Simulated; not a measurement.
# TiClO: parallel and opposed starts

A self-consistent run ends on one state, which hangs on the start. Several orders of TiClO are therefore started and their energies compared.

Program: an electronic-structure code. Level of theory: PBE with U = 3 eV on Ti d; plane-wave spin-polarised DFT, collinear, default PAW files, self-consistent single point. Results are calculated unless marked as measured.

Most raw output is cut from this account.

The database entry behind the starting cell differs from later determinations by our own check (old inner coordinates), so it need not match the best structure at ambient conditions.

## Step 1: Starting point

It takes space group Pmmn (No. 59, orthorhombic). Conventional cell: a = 3.380 Å, b = 3.790 Å, c = 8.030 Å, α = 90.00°, β = 90.00°, γ = 90.00°. Nearest to Ti lie 4 O at 1.95 to 2.26 Å and 2 Cl at 2.32 Å. Nearest to Cl lie 2 Ti at 2.32 Å. O has 4 Ti at 1.95 to 2.26 Å nearest. Farther neighbours and most contacts between anions are not listed.

## Step 2: Order 1, typed as ferro ++

A self-consistent run from these starting moments shows which magnetic state they lead to.

All moments start parallel, the simplest order.

File input.yaml:

```yaml
crystal:
  lattice:
    - [3.38, 0.0, 0.0]
    - [0.0, 3.79, 0.0]
    - [0.0, 0.0, 8.03]
  atoms:
    - { symbol: Ti, position: [0.0, 0.5, 0.122], spin: 1.0 }
    - { symbol: Ti, position: [0.5, 0.0, 0.878], spin: 1.0 }
    - { symbol: Cl, position: [0.5, 0.5, 0.32] }
    - { symbol: Cl, position: [0.0, 0.0, 0.68] }
    - { symbol: O, position: [0.5, 0.5, 0.935] }
    - { symbol: O, position: [0.0, 0.0, 0.065] }
magnetization:
  spin_polarized: true
kpoints:
  mp_grid: { grid: [8, 6, 4] }
hamiltonian:
  xc: pbe
  hubbard: { sites: [{ species: Ti, l: d, u_eff: 3.0 }] }
scf:
  occupations: { method: fermi_dirac, width: 0.1 }
checkpoint:
  write: ground.run
  compress: false
  write_wavefunctions: false
  write_every: 100000
```

The run is started by

```
$ dft run input.yaml --threads 4 --pin off --max-ram 8192MiB --backend cpu --events-out ev --progress --plain --runs-dir out
```

Elapsed: 64 s, on 4 threads of Arm Neoverse V1, shared host; peak memory 1.5 GiB; 4.1 min of CPU time.

Site moment by atom:

| atom | site moment (μB) |
| --- | --- |
| Ti1 | 0.681 |
| Ti2 | 0.681 |
| Cl3 | 0.004 |
| Cl4 | 0.004 |
| O5 | -0.017 |
| O6 | -0.017 |

The run ends ferromagnetic, with moments up to 0.681 μB.

## Step 3: Run 2 (antiferro +−)

Opposed moments come next; the k mesh has the same density, so that energies compare.

To compare like with like, the orbital state of the lowest run so far is carried over.

File input.yaml:

```yaml
crystal:
  lattice:
    - [3.38, 0.0, 0.0]
    - [0.0, 3.79, 0.0]
    - [0.0, 0.0, 8.03]
  atoms:
    - { symbol: Ti, position: [0.0, 0.5, 0.122], spin: 1.0 }
    - { symbol: Ti, position: [0.5, 0.0, 0.878], spin: -1.0 }
    - { symbol: Cl, position: [0.5, 0.5, 0.32] }
    - { symbol: Cl, position: [0.0, 0.0, 0.68] }
    - { symbol: O, position: [0.5, 0.5, 0.935] }
    - { symbol: O, position: [0.0, 0.0, 0.065] }
magnetization:
  spin_polarized: true
kpoints:
  mp_grid: { grid: [8, 6, 4] }
hamiltonian:
  xc: pbe
  hubbard:
    occupation_matrices:
      a0_more:
        matrix:
          - [0.8297, 0.0, 0.0, -0.3, 0.0]
          - [0.0, 0.2051, 0.0, 0.0, 0.0]
          - [0.0, 0.0, 0.1291, 0.0, 0.0]
          - [-0.3, 0.0, 0.0, 0.4127, 0.0]
          - [0.0, 0.0, 0.0, 0.0, 0.1169]
      a0_less:
        matrix:
          - [0.0921, 0.0, 0.0, 0.0658, 0.0]
          - [0.0, 0.1911, 0.0, 0.0, 0.0]
          - [0.0, 0.0, 0.1132, 0.0, 0.0]
          - [0.0658, 0.0, 0.0, 0.1935, 0.0]
          - [0.0, 0.0, 0.0, 0.0, 0.1046]
      a1_more:
        matrix:
          - [0.8297, 0.0, 0.0, -0.3, 0.0]
          - [0.0, 0.2051, 0.0, 0.0, 0.0]
          - [0.0, 0.0, 0.1291, 0.0, 0.0]
          - [-0.3, 0.0, 0.0, 0.4127, 0.0]
          - [0.0, 0.0, 0.0, 0.0, 0.1169]
      a1_less:
        matrix:
          - [0.0921, 0.0, 0.0, 0.0658, 0.0]
          - [0.0, 0.1911, 0.0, 0.0, 0.0]
          - [0.0, 0.0, 0.1132, 0.0, 0.0]
          - [0.0658, 0.0, 0.0, 0.1935, 0.0]
          - [0.0, 0.0, 0.0, 0.0, 0.1046]
    sites:
      - { site: 0, l: d, u_eff: 3.0, starting_ns: [{ spin: up, occupation_matrix: a0_more }, { spin: down, occupation_matrix: a0_less }] }
      - { site: 1, l: d, u_eff: 3.0, starting_ns: [{ spin: up, occupation_matrix: a1_less }, { spin: down, occupation_matrix: a1_more }] }
scf:
  occupations: { method: fermi_dirac, width: 0.1 }
  lower_state_search: "off"
checkpoint:
  write: ground.run
  compress: false
  write_wavefunctions: false
  write_every: 100000
```

Run time: 16 s. Hardware: 4 threads; peak memory 0.64 GiB.

Site moment by atom:

```
atom  site moment (μB)
 Ti1             0.678
 Ti2            -0.678
 Cl3             0.004
 Cl4            -0.004
  O5             0.030
  O6            -0.030
```

The run ends antiferromagnetic, with moments up to 0.678 μB, 0.165 meV an atom below the first run in free energy.

## Step 4: Start 3: antiferro q=(1/2,1/2,0) +−+−

Wavevectors q are in fractions of the reciprocal vectors of the first cell as typed.

The shells start from the occupation matrices of the lowest run so far, in the hope that the orders share one orbital state.

The cell is doubled to 12 atoms to hold this order.

File input.yaml:

```yaml
crystal:
  lattice:
    - [6.76, 0.0, 0.0]
    - [3.38, 3.79, 0.0]
    - [0.0, 0.0, 8.03]
  atoms:
    - { symbol: Ti, position: [0.75, 0.5, 0.122], spin: 1.0 }
    - { symbol: Ti, position: [0.25, 0.5, 0.122], spin: -1.0 }
    - { symbol: Ti, position: [0.25, 0.0, 0.878], spin: 1.0 }
    - { symbol: Ti, position: [0.75, 0.0, 0.878], spin: -1.0 }
    - { symbol: Cl, position: [0.0, 0.5, 0.32] }
    - { symbol: Cl, position: [0.5, 0.5, 0.32] }
    - { symbol: Cl, position: [0.0, 0.0, 0.68] }
    - { symbol: Cl, position: [0.5, 0.0, 0.68] }
    - { symbol: O, position: [0.0, 0.5, 0.935] }
    - { symbol: O, position: [0.5, 0.5, 0.935] }
    - { symbol: O, position: [0.0, 0.0, 0.065] }
    - { symbol: O, position: [0.5, 0.0, 0.065] }
magnetization:
  spin_polarized: true
kpoints:
  mp_grid: { grid: [5, 6, 3] }
hamiltonian:
  xc: pbe
  hubbard:
    occupation_matrices:
      a0_more:
        matrix:
          - [0.8284, 0.0, 0.0, -0.3004, 0.0]
          - [0.0, 0.2047, 0.0, 0.0, 0.0]
          - [0.0, 0.0, 0.1257, 0.0, 0.0]
          - [-0.3004, 0.0, 0.0, 0.4133, 0.0]
          - [0.0, 0.0, 0.0, 0.0, 0.1176]
      a0_less:
        matrix:
          - [0.0915, 0.0, 0.0, 0.0659, 0.0]
          - [0.0, 0.1916, 0.0, 0.0, 0.0]
          - [0.0, 0.0, 0.1161, 0.0, 0.0]
          - [0.0659, 0.0, 0.0, 0.1941, 0.0]
          - [0.0, 0.0, 0.0, 0.0, 0.1041]
      a1_more:
        matrix:
          - [0.8284, 0.0, 0.0, -0.3004, 0.0]
          - [0.0, 0.2047, 0.0, 0.0, 0.0]
          - [0.0, 0.0, 0.1257, 0.0, 0.0]
          - [-0.3004, 0.0, 0.0, 0.4133, 0.0]
          - [0.0, 0.0, 0.0, 0.0, 0.1176]
      a1_less:
        matrix:
          - [0.0915, 0.0, 0.0, 0.0659, 0.0]
          - [0.0, 0.1916, 0.0, 0.0, 0.0]
          - [0.0, 0.0, 0.1161, 0.0, 0.0]
          - [0.0659, 0.0, 0.0, 0.1941, 0.0]
          - [0.0, 0.0, 0.0, 0.0, 0.1041]
    sites:
      - { site: 0, l: d, u_eff: 3.0, starting_ns: [{ spin: up, occupation_matrix: a0_more }, { spin: down, occupation_matrix: a0_less }] }
      - { site: 1, l: d, u_eff: 3.0, starting_ns: [{ spin: up, occupation_matrix: a0_less }, { spin: down, occupation_matrix: a0_more }] }
      - { site: 2, l: d, u_eff: 3.0, starting_ns: [{ spin: up, occupation_matrix: a1_more }, { spin: down, occupation_matrix: a1_less }] }
      - { site: 3, l: d, u_eff: 3.0, starting_ns: [{ spin: up, occupation_matrix: a1_less }, { spin: down, occupation_matrix: a1_more }] }
scf:
  occupations: { method: fermi_dirac, width: 0.1 }
  lower_state_search: "off"
checkpoint:
  write: ground.run
  compress: false
  write_wavefunctions: false
  write_every: 100000
```

Elapsed: 14 s, on 4 threads; peak memory 1.1 GiB; 55 s of CPU time.

Site moment by atom:

```
atom  site moment (μB)
 Ti1             0.657
 Ti2            -0.657
 Ti3             0.657
 Ti4            -0.657
 Cl5             0.000
 Cl6             0.000
 Cl7             0.000
 Cl8             0.000
  O9             0.000
 O10             0.000
 O11             0.000
 O12             0.000
```

The run ends antiferromagnetic, with moments up to 0.657 μB, 7.56 meV an atom below the first run in free energy.

## Step 5: Start 4: antiferro q=(0,1/2,0) +−+−

The density is converged from the given moments; the state reached depends on that start.

To compare like with like, the orbital state of the lowest run so far is carried over.

The cell is doubled to 12 atoms to hold this order.

This run holds the same structure in another cell (a 6.760 → 3.380 Å, b 5.078 → 7.580 Å, γ 48.3 → 90.0°).

File input.yaml:

```yaml
crystal:
  lattice:
    - [3.38, 0.0, 0.0]
    - [0.0, 7.58, 0.0]
    - [0.0, 0.0, 8.03]
  atoms:
    - { symbol: Ti, position: [0.0, 0.25, 0.122], spin: 1.0 }
    - { symbol: Ti, position: [0.0, 0.75, 0.122], spin: -1.0 }
    - { symbol: Ti, position: [0.5, 0.0, 0.878], spin: 1.0 }
    - { symbol: Ti, position: [0.5, 0.5, 0.878], spin: -1.0 }
    - { symbol: Cl, position: [0.5, 0.25, 0.32] }
    - { symbol: Cl, position: [0.5, 0.75, 0.32] }
    - { symbol: Cl, position: [0.0, 0.0, 0.68] }
    - { symbol: Cl, position: [0.0, 0.5, 0.68] }
    - { symbol: O, position: [0.5, 0.25, 0.935] }
    - { symbol: O, position: [0.5, 0.75, 0.935] }
    - { symbol: O, position: [0.0, 0.0, 0.065] }
    - { symbol: O, position: [0.0, 0.5, 0.065] }
magnetization:
  spin_polarized: true
kpoints:
  mp_grid: { grid: [8, 3, 4] }
hamiltonian:
  xc: pbe
  hubbard:
    occupation_matrices:
      a0_more:
        matrix:
          - [0.8326, 0.0, 0.0, -0.2925, 0.0021]
          - [0.0, 0.2031, 0.001, 0.0, 0.0]
          - [0.0, 0.001, 0.1278, 0.0, 0.0]
          - [-0.2925, 0.0, 0.0, 0.3961, -0.0006]
          - [0.0021, 0.0, 0.0, -0.0006, 0.1181]
      a0_less:
        matrix:
          - [0.1009, 0.0, 0.0, 0.0704, 0.0001]
          - [0.0, 0.1954, -0.0008, 0.0, 0.0]
          - [0.0, -0.0008, 0.1148, 0.0, 0.0]
          - [0.0704, 0.0, 0.0, 0.1952, -0.0004]
          - [0.0001, 0.0, 0.0, -0.0004, 0.1051]
      a1_more:
        matrix:
          - [0.8326, 0.0, 0.0, -0.2925, 0.0021]
          - [0.0, 0.2031, 0.001, 0.0, 0.0]
          - [0.0, 0.001, 0.1278, 0.0, 0.0]
          - [-0.2925, 0.0, 0.0, 0.3961, -0.0006]
          - [0.0021, 0.0, 0.0, -0.0006, 0.1181]
      a1_less:
        matrix:
          - [0.1009, 0.0, 0.0, 0.0704, 0.0001]
          - [0.0, 0.1954, -0.0008, 0.0, 0.0]
          - [0.0, -0.0008, 0.1148, 0.0, 0.0]
          - [0.0704, 0.0, 0.0, 0.1952, -0.0004]
          - [0.0001, 0.0, 0.0, -0.0004, 0.1051]
    sites:
      - { site: 0, l: d, u_eff: 3.0, starting_ns: [{ spin: up, occupation_matrix: a0_more }, { spin: down, occupation_matrix: a0_less }] }
      - { site: 1, l: d, u_eff: 3.0, starting_ns: [{ spin: up, occupation_matrix: a0_less }, { spin: down, occupation_matrix: a0_more }] }
      - { site: 2, l: d, u_eff: 3.0, starting_ns: [{ spin: up, occupation_matrix: a1_more }, { spin: down, occupation_matrix: a1_less }] }
      - { site: 3, l: d, u_eff: 3.0, starting_ns: [{ spin: up, occupation_matrix: a1_less }, { spin: down, occupation_matrix: a1_more }] }
scf:
  occupations: { method: fermi_dirac, width: 0.1 }
  lower_state_search: "off"
checkpoint:
  write: ground.run
  compress: false
  write_wavefunctions: false
  write_every: 100000
```

Elapsed: 22 s, on 4 threads; peak memory 1.4 GiB; 86 s of CPU time.

The run ends antiferromagnetic, with moments up to 0.680 μB.

## Step 6: Order 5, typed as antiferro q=(1/2,0,0) +−+−

The shells start from the occupation matrices of the lowest run so far, in the hope that the orders share one orbital state.

This order needs a doubled cell of 12 atoms.

This run holds the same structure in another cell (a 3.380 → 6.760 Å, b 7.580 → 3.790 Å).

input.yaml, the sections that differ from step 5:

```yaml
crystal:
  lattice:
    - [6.76, 0.0, 0.0]
    - [0.0, 3.79, 0.0]
    - [0.0, 0.0, 8.03]
  atoms:
    - { symbol: Ti, position: [0.0, 0.5, 0.122], spin: 1.0 }
    - { symbol: Ti, position: [0.5, 0.5, 0.122], spin: -1.0 }
    - { symbol: Ti, position: [0.25, 0.0, 0.878], spin: 1.0 }
    - { symbol: Ti, position: [0.75, 0.0, 0.878], spin: -1.0 }
    - { symbol: Cl, position: [0.25, 0.5, 0.32] }
    - { symbol: Cl, position: [0.75, 0.5, 0.32] }
    - { symbol: Cl, position: [0.0, 0.0, 0.68] }
    - { symbol: Cl, position: [0.5, 0.0, 0.68] }
    - { symbol: O, position: [0.25, 0.5, 0.935] }
    - { symbol: O, position: [0.75, 0.5, 0.935] }
    - { symbol: O, position: [0.0, 0.0, 0.065] }
    - { symbol: O, position: [0.5, 0.0, 0.065] }
kpoints:
  mp_grid: { grid: [4, 6, 4] }
# magnetization, hamiltonian, scf, checkpoint: as in step 5
```

It took 25 s on 4 threads; peak memory 1.4 GiB; 98 s of CPU time.

The run ends antiferromagnetic, with moments up to 0.656 μB, 7.64 meV an atom below the first run in free energy.

## Step 7: Start 6: antiferro q=(1/2,1/2,0) +−+−

The same order again, its shells started from the orbital state of the lowest run.

File input.yaml:

```yaml
crystal:
  lattice:
    - [6.76, 0.0, 0.0]
    - [3.38, 3.79, 0.0]
    - [0.0, 0.0, 8.03]
  atoms:
    - { symbol: Ti, position: [0.75, 0.5, 0.122], spin: 1.0 }
    - { symbol: Ti, position: [0.25, 0.5, 0.122], spin: -1.0 }
    - { symbol: Ti, position: [0.25, 0.0, 0.878], spin: 1.0 }
    - { symbol: Ti, position: [0.75, 0.0, 0.878], spin: -1.0 }
    - { symbol: Cl, position: [0.0, 0.5, 0.32] }
    - { symbol: Cl, position: [0.5, 0.5, 0.32] }
    - { symbol: Cl, position: [0.0, 0.0, 0.68] }
    - { symbol: Cl, position: [0.5, 0.0, 0.68] }
    - { symbol: O, position: [0.0, 0.5, 0.935] }
    - { symbol: O, position: [0.5, 0.5, 0.935] }
    - { symbol: O, position: [0.0, 0.0, 0.065] }
    - { symbol: O, position: [0.5, 0.0, 0.065] }
magnetization:
  spin_polarized: true
kpoints:
  mp_grid: { grid: [5, 6, 3] }
hamiltonian:
  xc: pbe
  hubbard:
    occupation_matrices:
      a0_more:
        matrix:
          - [0.8324, -0.0017, 0.0, -0.2923, 0.0001]
          - [-0.0017, 0.2031, 0.0, 0.0005, 0.0]
          - [0.0, 0.0, 0.1275, 0.0, -0.0008]
          - [-0.2923, 0.0005, 0.0, 0.3968, 0.0]
          - [0.0001, 0.0, -0.0008, 0.0, 0.118]
      a0_less:
        matrix:
          - [0.1005, 0.0001, 0.0, 0.0701, 0.0]
          - [0.0001, 0.1954, 0.0, 0.0004, 0.0]
          - [0.0, 0.0, 0.1151, 0.0, 0.0005]
          - [0.0701, 0.0004, 0.0, 0.1951, 0.0]
          - [0.0, 0.0, 0.0005, 0.0, 0.1052]
      a1_more:
        matrix:
          - [0.8324, -0.0017, 0.0, -0.2923, 0.0001]
          - [-0.0017, 0.2031, 0.0, 0.0005, 0.0]
          - [0.0, 0.0, 0.1275, 0.0, -0.0008]
          - [-0.2923, 0.0005, 0.0, 0.3968, 0.0]
          - [0.0001, 0.0, -0.0008, 0.0, 0.118]
      a1_less:
        matrix:
          - [0.1005, 0.0001, 0.0, 0.0701, 0.0]
          - [0.0001, 0.1954, 0.0, 0.0004, 0.0]
          - [0.0, 0.0, 0.1151, 0.0, 0.0005]
          - [0.0701, 0.0004, 0.0, 0.1951, 0.0]
          - [0.0, 0.0, 0.0005, 0.0, 0.1052]
    sites:
      - { site: 0, l: d, u_eff: 3.0, starting_ns: [{ spin: up, occupation_matrix: a0_more }, { spin: down, occupation_matrix: a0_less }] }
      - { site: 1, l: d, u_eff: 3.0, starting_ns: [{ spin: up, occupation_matrix: a0_less }, { spin: down, occupation_matrix: a0_more }] }
      - { site: 2, l: d, u_eff: 3.0, starting_ns: [{ spin: up, occupation_matrix: a1_more }, { spin: down, occupation_matrix: a1_less }] }
      - { site: 3, l: d, u_eff: 3.0, starting_ns: [{ spin: up, occupation_matrix: a1_less }, { spin: down, occupation_matrix: a1_more }] }
scf:
  occupations: { method: fermi_dirac, width: 0.1 }
  lower_state_search: "off"
checkpoint:
  write: ground.run
  compress: false
  write_wavefunctions: false
  write_every: 100000
```

Wall time 20 s (4 threads); peak memory 1.4 GiB; 78 s of CPU time.

The run ends antiferromagnetic, with moments up to 0.657 μB, 7.56 meV an atom below the first run in free energy.

It ends on the same state as the earlier run of this order.

## Step 8: Order 7, typed as antiferro +−

An open shell under U can end in several orbital states, so this order is run again from the occupation matrices of the lowest run so far.

File input.yaml:

```yaml
crystal:
  lattice:
    - [3.38, 0.0, 0.0]
    - [0.0, 3.79, 0.0]
    - [0.0, 0.0, 8.03]
  atoms:
    - { symbol: Ti, position: [0.0, 0.5, 0.122], spin: 1.0 }
    - { symbol: Ti, position: [0.5, 0.0, 0.878], spin: -1.0 }
    - { symbol: Cl, position: [0.5, 0.5, 0.32] }
    - { symbol: Cl, position: [0.0, 0.0, 0.68] }
    - { symbol: O, position: [0.5, 0.5, 0.935] }
    - { symbol: O, position: [0.0, 0.0, 0.065] }
magnetization:
  spin_polarized: true
kpoints:
  mp_grid: { grid: [8, 6, 4] }
hamiltonian:
  xc: pbe
  hubbard:
    occupation_matrices:
      a0_more:
        matrix:
          - [0.8324, -0.0017, 0.0, -0.2923, 0.0001]
          - [-0.0017, 0.2031, 0.0, 0.0005, 0.0]
          - [0.0, 0.0, 0.1275, 0.0, -0.0008]
          - [-0.2923, 0.0005, 0.0, 0.3968, 0.0]
          - [0.0001, 0.0, -0.0008, 0.0, 0.118]
      a0_less:
        matrix:
          - [0.1005, 0.0001, 0.0, 0.0701, 0.0]
          - [0.0001, 0.1954, 0.0, 0.0004, 0.0]
          - [0.0, 0.0, 0.1151, 0.0, 0.0005]
          - [0.0701, 0.0004, 0.0, 0.1951, 0.0]
          - [0.0, 0.0, 0.0005, 0.0, 0.1052]
      a1_more:
        matrix:
          - [0.8324, -0.0017, 0.0, -0.2923, 0.0001]
          - [-0.0017, 0.2031, 0.0, 0.0005, 0.0]
          - [0.0, 0.0, 0.1275, 0.0, -0.0008]
          - [-0.2923, 0.0005, 0.0, 0.3968, 0.0]
          - [0.0001, 0.0, -0.0008, 0.0, 0.118]
      a1_less:
        matrix:
          - [0.1005, 0.0001, 0.0, 0.0701, 0.0]
          - [0.0001, 0.1954, 0.0, 0.0004, 0.0]
          - [0.0, 0.0, 0.1151, 0.0, 0.0005]
          - [0.0701, 0.0004, 0.0, 0.1951, 0.0]
          - [0.0, 0.0, 0.0005, 0.0, 0.1052]
    sites:
      - { site: 0, l: d, u_eff: 3.0, starting_ns: [{ spin: up, occupation_matrix: a0_more }, { spin: down, occupation_matrix: a0_less }] }
      - { site: 1, l: d, u_eff: 3.0, starting_ns: [{ spin: up, occupation_matrix: a1_less }, { spin: down, occupation_matrix: a1_more }] }
scf:
  occupations: { method: fermi_dirac, width: 0.1 }
  lower_state_search: "off"
checkpoint:
  write: ground.run
  compress: false
  write_wavefunctions: false
  write_every: 100000
```

Run time: 27 s. Hardware: 4 threads; peak memory 0.83 GiB.

The run ends antiferromagnetic, with moments up to 0.678 μB, 0.165 meV an atom below the first run in free energy.

It ends on the same state as the earlier run of this order.

## Step 9: Order 8, typed as ferro ++

An open shell under U can end in several orbital states, so this order is run again from the occupation matrices of the lowest run so far.

Edit input.yaml of step 8 so:

```diff
@@ -7,3 +7,3 @@
     - { symbol: Ti, position: [0.0, 0.5, 0.122], spin: 1.0 }
-    - { symbol: Ti, position: [0.5, 0.0, 0.878], spin: -1.0 }
+    - { symbol: Ti, position: [0.5, 0.0, 0.878], spin: 1.0 }
     - { symbol: Cl, position: [0.5, 0.5, 0.32] }
@@ -50,3 +50,3 @@
       - { site: 0, l: d, u_eff: 3.0, starting_ns: [{ spin: up, occupation_matrix: a0_more }, { spin: down, occupation_matrix: a0_less }] }
-      - { site: 1, l: d, u_eff: 3.0, starting_ns: [{ spin: up, occupation_matrix: a1_less }, { spin: down, occupation_matrix: a1_more }] }
+      - { site: 1, l: d, u_eff: 3.0, starting_ns: [{ spin: up, occupation_matrix: a1_more }, { spin: down, occupation_matrix: a1_less }] }
 scf:
```

Elapsed: 15 s, on 4 threads; peak memory 0.84 GiB.

The run ends ferromagnetic, with moments up to 0.681 μB.

It ends on the same state as the earlier run of this order.

[end of part 1 of 2]

[Logs and program files are shortened in this print: banners, set-up blocks, solver, clock and traceback lines can be left out without a mark of their own.]

[Logs are printed without paths, hosts, clocks, repeated set-up lines and the standing remarks that a program may print on its own settings, such as how far it seeks lower states.]

[Hosts, paths, dates, database ids (printed as entryN), source tags and the programs' standing remarks are cut or masked in the printed files.]

[Where a cell is said to come from a database of computed structures, the database is the Materials Project.]
